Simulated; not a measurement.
# Calculated records

## Fe2NiO4: which magnetic order is lowest

The structure is cubic, space group Fd-3m (No. 227). The conventional cell has a = 8.345 Å, b = 8.345 Å, c = 8.345 Å, α = 90.00°, β = 90.00°, γ = 90.00°. Nearest to Fe lie 6 O at 2.01 Å. Nearest to Ni lie 4 O at 1.94 Å. Nearest to O lie 1 Ni at 1.94 Å and 3 Fe at 2.01 Å. Farther neighbours and most contacts between anions are not listed.

- method: PBEsol with U = 4.5 eV on Fe d and U = 6 eV on Ni d; plane-wave spin-polarised DFT, collinear, default PAW files, self-consistent single point (and 2 further levels or steps)
- program: unnamed code
- settings of one run: cutoff 420 eV, 6×6×6 k-mesh, Fermi-Dirac occupations, smearing width 0.05 eV, start orbitals atoms, PAW set soft 2
- cost: 7 runs, 77 min in all on 8 threads of Arm Neoverse V1, shared host (the runs of this entry)
- notes: In doubt: warnings of the run leave room for a lower electronic state (in some of the runs), so energies may not be the lowest and differences between runs may mislead. The run is spin-polarised, with a total moment of 16.00 μB a cell. The program’s warnings: symmetry narrowed by occupation matrices. Functional: PBEsol with U = 4.5 eV on Fe d and U = 6 eV on Ni d. The cell is a database entry; whether it is the phase that this substance takes at low temperature was not checked, so the results belong to this structure alone. A coupling run on the lowest state with moments reads a negative rotation (-92 meV a cell at q = (0.33, -0.50, -0.17) of its cell, a point of a coarse mesh), so another order, collinear or not, may lie lower; for orders in the ranking the self-consistent energies outweigh this reading.
- lowest state found: ferrimagnetic (initial ferri ++++−−)
- largest site moment in that state: 3.91 μB
- net moment a cell in that state: 16 μB
- next state: ferrimagnetic, 1.52 meV a magnetic atom higher

Of the runs that finished, the ferrimagnetic state from the start «ferri ++++−−» lies lowest, with moments up to 3.91 μB, 1.5 meV a magnetic atom below the next, another ferrimagnetic state. The two lowest states lie so close that the mesh, the functional or spin–orbit coupling could swap them.

[Hosts, paths, dates, database ids (printed as entryN), source tags and the programs' standing remarks are cut or masked in the printed files.]

[Where a cell is said to come from a database of computed structures, the database is the Materials Project.]
